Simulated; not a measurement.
## Optical response of TlCl

Aim: the dielectric function of TlCl, and the optical constants that follow from it. The cell comes from an older database entry, whose edges can differ from later determinations, mostly by under a per cent.

Calculated with an electronic-structure code; DFT, PBE, plane-wave PAW, default files, scalar-relativistic, independent-particle optical response without local fields.

The database entry behind the starting cell differs from later determinations by our own check (0.1 to 0.3 % short, probably kX units), so it need not match the best structure at ambient conditions.

## (1) The starting structure

It takes space group Pm-3m (No. 221, cubic). Conventional cell: a = 3.834 Å, b = 3.834 Å, c = 3.834 Å, α = 90.00°, β = 90.00°, γ = 90.00°. Nearest to Tl lie 8 Cl at 3.32 Å. Nearest to Cl lie 8 Tl at 3.32 Å. Farther neighbours and most contacts between anions are not listed.

## (2) Ground state and bands

First the ground state: is it a metal or has it a gap?

This step: DFT, PBE, plane-wave PAW, default files, scalar-relativistic, ground state.

Contents of input.yaml:

```yaml
crystal:
  lattice:
    - [3.834, 0.0, 0.0]
    - [0.0, 3.834, 0.0]
    - [0.0, 0.0, 3.834]
  atoms:
    - { symbol: Tl, position: [0.0, 0.0, 0.0] }
    - { symbol: Cl, position: [0.5, 0.5, 0.5] }
kpoints:
  mp_grid: { grid: [6, 6, 6] }
  band_path:
    path:
      - [[0.0, 0.0, 0.0], [0.0, 0.5, 0.0], [0.5, 0.5, 0.0], [0.0, 0.0, 0.0], [0.5, 0.5, 0.5], [0.0, 0.5, 0.0]]
      - [[0.5, 0.5, 0.0], [0.5, 0.5, 0.5]]
    npoints: 10
scf:
  occupations: { method: fermi_dirac, width: 0.05 }
  n_extra_bands: 6
hamiltonian:
  xc: pbe
  pseudopotentials: { kind: paw }
output:
  forces: true
  stress: true
  populations: true
  write_bands: true
  write_density: true
  write_potential: true
  elf: true
  volumetric_format: npy
```

Command:

```sh
dft run input.yaml --threads 4 --pin off --max-ram 8192MiB --backend cpu --events-out ev --progress --plain --runs-dir out
```

Numbers of over 12 decimals in the logs are rounded to 6 here.

The log of the run:

```text
scf.n_extra_bands = 6 over 10 filled bands (N_el = 20.0): the run solves 16 bands
Engine: dft, x86_64-unknown-linux-gnu
Pseudopotentials: kind: paw
Pseudopotential: Tl, paw, valence charge 13, recommended cutoff 420 eV (normal), Tl.paw
Pseudopotential: Cl, paw, valence charge 7, recommended cutoff 420 eV (normal), Cl.paw
Functional definition: PBE
  parameter kappa = 0.804
  parameter beta = 0.066725
  exchange = pbe_x(kappa = kappa, mu = beta*pi^2/3)
  correlation = pbe_c(beta = beta)
Crystal: 2 atoms, lattice volume = 56.358 Å³
Basis set: ecut = 420 eV, 1141 PW (Γ), exchange–correlation on 54×54×54 points (8 copies of the dense FFT grid, shifted against one another)
Bands: 16, of which v1, the nominal top of the filled ones, is band 10 counted from 1 (9 counted from 0)
Symmetry: 48 space group operations
Space group: Pm-3m (ITA 221), of the structure as read, at distance tolerance 3.8e-5 Å
k-points: 20 of 216
Non-local potential: Tl, projectors of the file, l = 0: 2, l = 1: 2, l = 2: 2, l = 3: 1
Non-local potential: Cl, projectors of the file, l = 0: 2, l = 1: 2, l = 2: 2
PAW form: soft (Blöchl's): semilocal exchange-correlation on the pseudo side does not see the compensation charge
PAW one-centre angular grid: Tl, 590 points (default); XC on 64 Gauss nodes
PAW one-centre angular grid: Cl, 110 points (default); XC on 64 Gauss nodes
Initial density: superposition of atomic densities (neutral atoms: chi_scale 0, normalization atom), corrected by the library's trained network
Initial wavefunctions: pseudopotential atomic-orbital guess
Functional: x = pbe(κ = 0.804, μ = 0.219515), c = pbe(β = 0.066725)
SCF iter   1: F=—  HF=-12525.598350 eV  |F-HF|=—  |Δ(HF+E_count)|=         —  Δρ=3.98e-4  dr2=9.87e-5  ethr=1.77e-3  ⟨swp⟩=7.0  Hψ=1744  notcnv=0
preconditioner: auto → none  [insulator: Δε(μ)=2.064 eV  Ē_g=15.278 eV  σ=0.050 eV  W_gap=1.00  n_scr=6 (ndim 8)  ℏωp=22.1 eV  f_vac=0.000  D(μ)=0.00/eV (n_scr^D=0)  ε∞_Penn≈3.1]
SCF iter   2: F=—  HF=-12525.598295 eV  |F-HF|=—  |Δ(HF+E_count)|=   5.54e-5  Δρ=4.81e-4  dr2=2.28e-4  ethr=4.94e-7  ⟨swp⟩=3.0  Hψ=743  notcnv=0  defer=2
SCF iter   3: F=—  HF=-12525.598244 eV  |F-HF|=—  |Δ(HF+E_count)|=   5.04e-5  Δρ=1.47e-4  dr2=8.42e-6  ethr=4.94e-7  ⟨swp⟩=2.0  Hψ=486  notcnv=0  defer=2
SCF iter   4: F=—  HF=-12525.598253 eV  |F-HF|=—  |Δ(HF+E_count)|=   8.46e-6  Δρ=9.70e-5  dr2=6.52e-6  ethr=4.21e-8  ⟨swp⟩=2.5  Hψ=495  notcnv=0  defer=2
SCF iter   5: F=—  HF=-12525.598258 eV  |F-HF|=—  |Δ(HF+E_count)|=   4.66e-6  Δρ=7.23e-5  dr2=5.15e-6  ethr=3.26e-8  ⟨swp⟩=2.0  Hψ=486  notcnv=0  defer=2
SCF iter   6: F=—  HF=-12525.598256 eV  |F-HF|=—  |Δ(HF+E_count)|=   1.18e-6  Δρ=3.39e-5  dr2=1.14e-6  ethr=2.58e-8  ⟨swp⟩=1.1  Hψ=288  notcnv=0  defer=2
SCF iter   7: F=—  HF=-12525.598256 eV  |F-HF|=—  |Δ(HF+E_count)|=   3.15e-7  Δρ=1.05e-5  dr2=1.03e-7  ethr=5.69e-9  ⟨swp⟩=2.0  Hψ=327  notcnv=0  defer=2
SCF iter   8: F=-12525.598256 eV  HF=-12525.598256 eV  |F-HF|=6.23e-9  |Δ(HF+E_count)|=   2.19e-8  Δρ=2.96e-6  dr2=8.23e-9  ethr=5.00e-10  ⟨swp⟩=10.2  Hψ=1817  notcnv=0
SCF 1 converged in 8 iterations: F = -12525.598256 eV  dr2 = 8.23e-9
  greatest PAW one-centre occupation: 0.967 electrons in one spin orbital (limit 2), on the Tl atom at site 0 (counted from 0), in its partial waves of l = 2
NSCF: frozen V_eff on 62 k-points
SCF converged after 8 iterations
Free energy (F): -12525.598256 eV
Harris-Foulkes:  -12525.598256 eV  (|F-HF|=6.23e-9)
Internal energy: -12525.598256 eV  (E = F + TS)
E sigma→0 (E₀):  -12525.598256 eV
Fermi energy:    6.254455 eV
--- Per-component energies (eV) ---
  E_band       = -38.679338
  E_kinetic    = 492.403721
  E_local      = -1191.409996  (includes V_loc(G=0)·N_el)
  E_nonlocal   = 346.414110
  E_hartree    = 422.036878
  E_xc         = -338.478569
  E_vxc        = -264.502425  (∫ρ·V_xc dr)
  E_paw        = -10820.950674  (= ΣΔE_a)
  E_vpaw       = -265.657413  (= ΣTr[D̂ρ^β])
  E_aug_tail   = 0.000124  (compensation charges beyond the density's cutoff)
  E_ewald      = -1435.613851
  E_smearing   = -0.000000  (= −TS)
  E_closure    = 0.000000  (closes the sum)
  Σ components = -12525.598256   (vs F -12525.598256, Δ=0.00e0)
--- Forces (eV/Å), atoms counted from 1 ---
  atom   1  Tl    -0.00000000     0.00000000     0.00000000
  atom   2  Cl     0.00000000    -0.00000000     0.00000000
  max |Σ_I F_I| component: 4.57e-30 eV/Å
--- Stress (GPa, compression-positive) ---
        1.293544       0.000000       0.000000
        0.000000       1.293544       0.000000
        0.000000       0.000000       1.293544
  P = ⅓ Tr σ = 1.2935 GPa (12.935 kbar)
--- Band table (eV; the first three rows and the last of 20) ---
  k-point 0: bands = [... 6 lower, 0.6618, 3.6828, 3.6828, 3.6828, 13.0061, 13.0061, 13.0344, 13.0344, ... 2 higher]
  k-point 1: bands = [... 6 lower, 0.4205, 3.7846, 3.7846, 3.9115, 10.8557, 12.7132, 12.7132, 13.1716, ... 2 higher]
  k-point 2: bands = [... 6 lower, -0.0236, 4.0000, 4.0000, 4.5734, 8.5494, 12.0787, 12.0787, 13.6074, ... 2 higher]
  k-point 19: bands = [... 6 lower, 3.0662, 3.1929, 3.1929, 3.1929, 7.7492, 7.7492, 7.7492, 18.0492, ... 2 higher]
--- Löwdin populations: 2 sites ---
  site symbol       q [e]
     0     Tl     12.6665
     1     Cl      7.3041
  spilling = 0.001470 (of n_electrons = 20.000000)
```

The job ended after 0.59 s (4 threads of Intel Xeon Platinum 8488C (Sapphire Rapids), shared host; peak memory 0.38 GiB).

Numbers from this step:

| Property | Result |
| --- | --- |
| free energy | -12525.5983 eV |
| Fermi energy | 6.254 eV |
| gap by band count | 2.075 eV |
| electrons | 20 |
| symmetry operations | 48 |
| pressure | 1.294 GPa |
| gap on the k-mesh | 2.075 eV |
| volume | 56.36 Å³ |
| gap on the path | 2.075 eV |
| least direct gap on the path | 2.075 eV |

There is a gap, 2.07 eV on the path, so no carriers' term is needed. The cell is left with a pressure of 1.3 GPa, as it stands unrelaxed at this level.

Electronic bands along the path, in eV, zero at the Fermi level; v1 is the highest filled band, c1 the lowest empty one:

```csv
point,v4,v3,v2,v1,c1,c2,c3,c4
Γ,-5.59,-2.57,-2.57,-2.57,6.75,6.75,6.78,6.78
halfway,-6.06,-2.36,-2.36,-2.06,3.40,6.14,6.14,7.11
X,-6.48,-2.14,-2.14,-1.04,1.04,5.51,5.51,7.68
halfway,-5.91,-3.26,-2.12,-2.05,2.44,4.41,6.23,8.21
M,-4.40,-4.03,-4.03,-2.10,3.85,3.85,7.36,7.43
halfway,-5.92,-3.33,-2.24,-1.52,3.08,4.56,6.23,8.27
Γ,-5.59,-2.57,-2.57,-2.57,6.75,6.75,6.78,6.78
halfway,-5.64,-3.02,-3.02,-1.66,3.79,3.79,4.32,9.52
R,-3.19,-3.06,-3.06,-3.06,1.50,1.50,1.50,11.79
halfway,-5.34,-3.24,-2.65,-2.31,2.69,2.99,5.27,9.44
X,-6.48,-2.14,-2.14,-1.04,1.04,5.51,5.51,7.68
jump to M,-4.40,-4.03,-4.03,-2.10,3.85,3.85,7.36,7.43
halfway,-3.92,-3.60,-3.60,-2.62,2.63,2.63,3.78,9.11
R,-3.19,-3.06,-3.06,-3.06,1.50,1.50,1.50,11.79
```

The electronic bands as a text plot (rows in eV, shown from -9.0 to 7.0 only):

```
    6.7 |+++        ++   ++    ++++
    6.0 |+  +++   ++       ++++  + +                 +++
    5.4 | +    +++             ++   +++             +   ++ +
    4.7 |  +      ++         +++     +++           +   +    +
    4.0 |           +++++++++          +++++          +   +  +
    3.4 |   +        ++  ++  ++          ++       +  +     +
    2.7 |    +      +      ++              ++    + +++      +++
    2.0 |     +    +                        ++  +++   +       ++
    1.3 |      ++++                          ++++      +++      +
    0.7 |
    0.0 |
   -0.7 |
   -1.3 |     *****          **      ****             ****
   -2.0 |   *********************   *    **         ** *****
   -2.7 |****     ****   *     *********   **    *******    ****
   -3.3 |           * * *  ****         **************       ****
   -4.0 |            ******                 *    **       ****
   -4.7 |              **                  *       *      *
   -5.4 |**         ***  **      ***    ***         *
   -6.0 |  ****   **       ******   ****             ***
   -6.7 |      ***                                      **
   -7.4 |
   -8.0 |
   -8.7 |
         Γ      X      M          Γ            R        X|M     R
```

Valence density in the ac plane at fractional y = 0.000, with atoms of Tl within 0.2 Å of it. It is the smooth field of the valence electrons, not physical close to the nuclei.

Values in e/Å³, 14 rows by 14 columns, each cell a mean:
```
6.8 5.2 2.7 1.1 0.4 0.1 0.1 0.0 0.1 0.2 0.5 1.4 3.4 5.7
4.0 3.1 1.7 0.7 0.3 0.1 0.1 0.0 0.1 0.1 0.4 0.9 2.2 3.4
1.6 1.3 0.8 0.4 0.2 0.1 0.0 0.0 0.0 0.1 0.2 0.5 0.9 1.4
0.6 0.5 0.3 0.2 0.1 0.0 0.0 0.0 0.0 0.1 0.1 0.2 0.4 0.5
0.2 0.2 0.1 0.1 0.1 0.0 0.0 0.0 0.0 0.0 0.1 0.1 0.1 0.2
0.1 0.1 0.1 0.0 0.0 0.0 0.0 0.0 0.0 0.0 0.0 0.0 0.1 0.1
0.0 0.0 0.0 0.0 0.0 0.0 0.0 0.0 0.0 0.0 0.0 0.0 0.0 0.0
0.1 0.1 0.0 0.0 0.0 0.0 0.0 0.0 0.0 0.0 0.0 0.0 0.1 0.1
0.1 0.1 0.1 0.1 0.0 0.0 0.0 0.0 0.0 0.0 0.0 0.1 0.1 0.1
0.4 0.4 0.2 0.1 0.1 0.0 0.0 0.0 0.0 0.1 0.1 0.2 0.3 0.4
1.2 1.0 0.6 0.3 0.1 0.1 0.0 0.0 0.0 0.1 0.2 0.4 0.7 1.1
3.1 2.4 1.3 0.6 0.2 0.1 0.0 0.0 0.1 0.1 0.3 0.8 1.7 2.7
6.1 4.7 2.4 1.0 0.4 0.1 0.1 0.0 0.1 0.2 0.5 1.3 3.1 5.2
8.3 6.1 3.1 1.2 0.4 0.1 0.1 0.0 0.1 0.2 0.6 1.6 4.0 6.8
```
Atoms in or near the plane, at fractional coordinates: Tl at (0.00, 0.00).

ELF in the ac plane at fractional y = 0.000, with atoms of Tl within 0.2 Å of it. It is the smooth field of the valence electrons, not physical close to the nuclei.

Ten even steps from '0' (0.02) to '9' (0.43), each cell a mean:
```
01698510269940
35997410158984
99985200036899
99763000014689
76521000001356
22100000000012
00000000000000
11000000000011
55310000000245
88752000013578
99975100026899
57997300157996
01798510269951
30598510279930
```
Atoms in or near the plane, at fractional coordinates: Tl at (0.00, 0.00).

## (3) Spectrum

The spectrum is a sum over vertical transitions between filled and empty bands at the fixed density, so many empty bands are needed.

This step: DFT, PBE, plane-wave PAW, default files, scalar-relativistic, independent-particle optical response without local fields.

input.yaml, the sections that differ from step 2:

```yaml
kpoints:
  mp_grid: { grid: [6, 6, 6] }
scf:
  occupations: { method: fixed }
output:
  optics:
    e_range: [0, 22]
    de: 0.05
    sigma: 0.1
    nscf_kmesh: { grid: [10, 10, 10] }
    bands: { spectra_wanted_up_to: 22 }
# crystal, hamiltonian: as in step 2
```

The log of the run:

```text
[...]
Crystal: 2 atoms, lattice volume = 56.358 Å³
Basis set: ecut = 420 eV, 1141 PW (Γ)
Bands: 14, of which v1, the nominal top of the filled ones, is band 10 counted from 1 (9 counted from 0)
Symmetry: 48 space group operations
[...]
k-points: 20 of 216
[...]
SCF iter   1: F=—  HF=-12525.599161 eV  |F-HF|=—  |Δ(HF+E_count)|=         —  Δρ=4.65e-4  dr2=1.03e-4  ethr=1.77e-3  ⟨swp⟩=4.3  Hψ=1267  notcnv=0  defer=30
[...]
SCF iter  10: F=-12525.598258 eV  HF=-12525.598258 eV  |F-HF|=3.64e-12  |Δ(HF+E_count)|=   3.53e-8  Δρ=1.63e-7  dr2=8.15e-12  ethr=1.00e-12  ⟨swp⟩=4.0  Hψ=1527  notcnv=0
SCF 1 converged in 10 iterations: F = -12525.598258 eV  dr2 = 8.15e-12
[...]
NSCF: frozen V_eff on 56 k-points
output.optics: what the bands over the 41 summed would add to eps1, eps2 and the energy-loss function is held between a lower and an upper bound (7 Lanczos steps). eps1, eps2 and their loss function (loss_summed_bands) are given on every row as the summed bands alone make them. Along an axis, on a row where the two bounds hold the loss function to about 1 % of the greater of itself and 0.5 % of |1/eps|, its cell (loss_completed) is given, with the completed eps1 and eps2 that it is formed of (a cell that is left empty reads nan in the table and null in the record). The two bounds hold it so along every axis on all 441 rows up to 22.000 eV. [rest of the remark cut]
SCF converged after 10 iterations
Free energy (F): -12525.598258 eV
[...]
Internal energy: -12525.598258 eV  (E = F + TS)
E sigma→0 (E₀):  -12525.598258 eV
Fermi energy:    5.217028 eV
[...]
--- Band table (eV; the first three rows and the last of 20) ---
  k-point 0: bands = [... 6 lower, 0.6618, 3.6828, 3.6828, 3.6828, 13.0062, 13.0062, 13.0344, 13.0344]
  k-point 1: bands = [... 6 lower, 0.4206, 3.7847, 3.7847, 3.9116, 10.8558, 12.7132, 12.7132, 13.1716]
  k-point 2: bands = [... 6 lower, -0.0236, 4.0000, 4.0000, 4.5735, 8.5494, 12.0787, 12.0787, 13.6074]
  k-point 19: bands = [... 6 lower, 3.0662, 3.1929, 3.1929, 3.1929, 7.7492, 7.7492, 7.7492, 18.0493]
```

Elapsed: 5.5 s, on 4 threads; peak memory 0.74 GiB; 20 s of CPU time.

Numbers from this step:

```
electronic dielectric constant ε∞, mean over x, y and z (by symmetry where fewer were run)                                                          : 5.873
absorption onset, first axis (α over 10⁴ cm⁻¹, or the direct gap if that lies higher)                                                               : 2.100 eV
main peak of Im epsilon, first axis                                                                                                                 : 5.095 eV
photocurrent from vertical transitions in a film 500 nm thick on a perfect mirror (two passes), AM1.5G, no front reflection, all carriers collected : 12.13 mA/cm²
least direct gap on the mesh                                                                                                                        : 2.075 eV
bands summed                                                                                                                                        : 41
spectra valid up to                                                                                                                                 : 33.80 eV
program's estimate of the k-sum error in Im epsilon                                                                                                 : 0.04 %
electrons in the f-sum                                                                                                                              : 17.92
```

Table of Im ε, any direction by photon energy; read off at these points:

```csv
photon energy (eV),"Im ε, any direction"
1.50,0
2.00,0.0427
2.50,0.888
3.00,1.21
3.50,2.69
4.00,3.78
4.50,6.29
5.00,13.4
5.10,14.4
5.50,10.3
6.00,6.48
6.50,4.86
7.00,3.38
7.50,3.90
8.00,3.38
8.50,3.21
9.00,0.943
9.50,1.62
10.00,2.55
10.40,3.20
10.50,3.03
11.00,1.70
11.50,1.25
12.00,1.14
12.50,1.22
13.00,1.88
13.50,1.81
14.00,1.78
14.50,1.78
15.00,1.23
15.50,1.38
16.00,1.16
16.50,1.33
17.00,1.18
17.50,0.619
18.00,0.485
18.50,0.610
19.00,0.655
19.50,0.485
20.00,0.299
20.50,0.285
21.00,0.252
21.50,0.317
22.00,0.280
```

Table of Re ε, any direction by photon energy:

photon energy (eV), Re ε, any direction and a bar from the least value:
```
        0        5.9 ####################
        1        6.1 #####################
        2        7.1 ########################
        3        8.0 ###########################
        4        9.1 ##############################
        5        7.8 ##########################
        6       -0.5 
        7        0.1 ##
        8       -0.4 
        9       -0.3 #
       10        1.0 #####
       11       -0.4 
       12        0.4 ###
       13        0.7 ####
       14        0.4 ###
       15        0.1 ##
       16        0.3 ##
       17       -0.3 #
       18        0.2 ##
       19        0.4 ###
       20        0.3 ###
       21        0.6 ###
       22        0.7 ####
```

Values under 1 per cm are given as 1. The absorption coefficient, any direction by photon energy:

photon energy (eV), log10 absorption coefficient, any direction (1/cm) and a bar:
```
     0.00        0.0 
     1.00        0.0 
     2.00        3.2 ################
     3.00        4.8 #######################
     4.00        5.4 ##########################
     5.00        6.0 #############################
     6.00        6.1 #############################
     7.00        6.0 #############################
     8.00        6.0 #############################
     9.00        5.9 ############################
    10.00        6.0 #############################
    11.00        6.1 #############################
    12.00        5.9 #############################
    13.00        6.0 #############################
    14.00        6.1 #############################
    15.00        6.1 #############################
    16.00        6.0 #############################
    17.00        6.2 ##############################
    18.00        5.9 #############################
    19.00        5.9 #############################
    20.00        5.7 ############################
    21.00        5.5 ###########################
    22.00        5.6 ###########################
```

The loss function −Im 1/ε at q → 0, any direction has structure finer than the step of the table below, so its rows give means over 0.5 eV, whole bins alone (the curve runs from 0 to 22 eV). Peaks (eV: height): 9.05: 1.08, 12.15: 0.819, 15.80: 0.859, 17.85: 1.92, 19.70: 1.94.

Table of loss function −Im 1/ε at q → 0, any direction by energy loss; means over each step:

```csv
energy loss (eV),"loss function −Im 1/ε at q → 0, any direction"
1.5,0
2.0,0.00310
2.5,0.0154
3.0,0.0189
3.5,0.0316
4.0,0.0389
4.5,0.0418
5.0,0.0587
5.5,0.0984
6.0,0.149
6.5,0.190
7.0,0.280
7.5,0.249
8.0,0.274
8.5,0.260
9.0,0.793
9.5,0.444
10.0,0.334
10.5,0.344
11.0,0.564
11.5,0.777
12.0,0.784
12.5,0.432
13.0,0.474
13.5,0.493
14.0,0.519
14.5,0.577
15.0,0.780
15.5,0.757
16.0,0.834
16.5,0.704
17.0,0.816
17.5,1.53
18.0,1.77
18.5,1.28
19.0,1.26
19.5,1.75
20.0,1.45
20.5,0.953
21.0,0.631
21.5,0.623
```

The refractive index n and extinction k by photon energy:

```csv
photon energy (eV),n,k
0,2.42,0
1,2.46,0
2,2.66,0.00801
3,2.84,0.212
4,3.07,0.616
5,3.41,1.96
6,1.73,1.87
7,1.31,1.28
8,1.23,1.37
9,0.589,0.800
10,1.37,0.933
11,0.832,1.02
12,0.912,0.626
13,1.16,0.809
14,1.06,0.839
15,0.804,0.763
16,0.849,0.681
17,0.673,0.878
18,0.588,0.413
19,0.743,0.441
20,0.632,0.237
21,0.787,0.160
22,0.848,0.165
```

Optical constants at common wavelengths, from n + ik = √ε:

```csv
wavelength (nm),n,k,R (%),1/α
1550,2.45,0.000,17.6,over 1 mm
1064,2.48,0.000,18.1,over 1 mm
633,2.64,0.003,20.3,17 µm
450,2.77,0.189,22.2,189 nm
405,2.87,0.221,23.6,146 nm
308,3.08,0.624,27.7,39 nm
193,1.42,1.965,41.6,7.8 nm
```

A film 1 µm thick would pass 14 % of daylight and look orange in transmission (x = 0.622, y = 0.365). A larger true gap would move the edge to shorter wavelengths and change the colour.

The f-sum over the summed bands holds 17.9 of the cell's 20 electrons outside the frozen cores, 2 of which lie in bands more than 12 eV below the Fermi level, whose transitions come at higher energies. Up to 22 eV the strength has a mean oscillator energy of 7.3 eV, well above the main peak, so higher transitions carry much of it.

[end of part 1 of 2]

[Logs are printed without paths, hosts, clocks, repeated set-up lines and the standing remarks that a program may print on its own settings, such as how far it seeks lower states.]

[Hosts, paths, dates, database ids (printed as entryN), source tags and the programs' standing remarks are cut or masked in the printed files.]
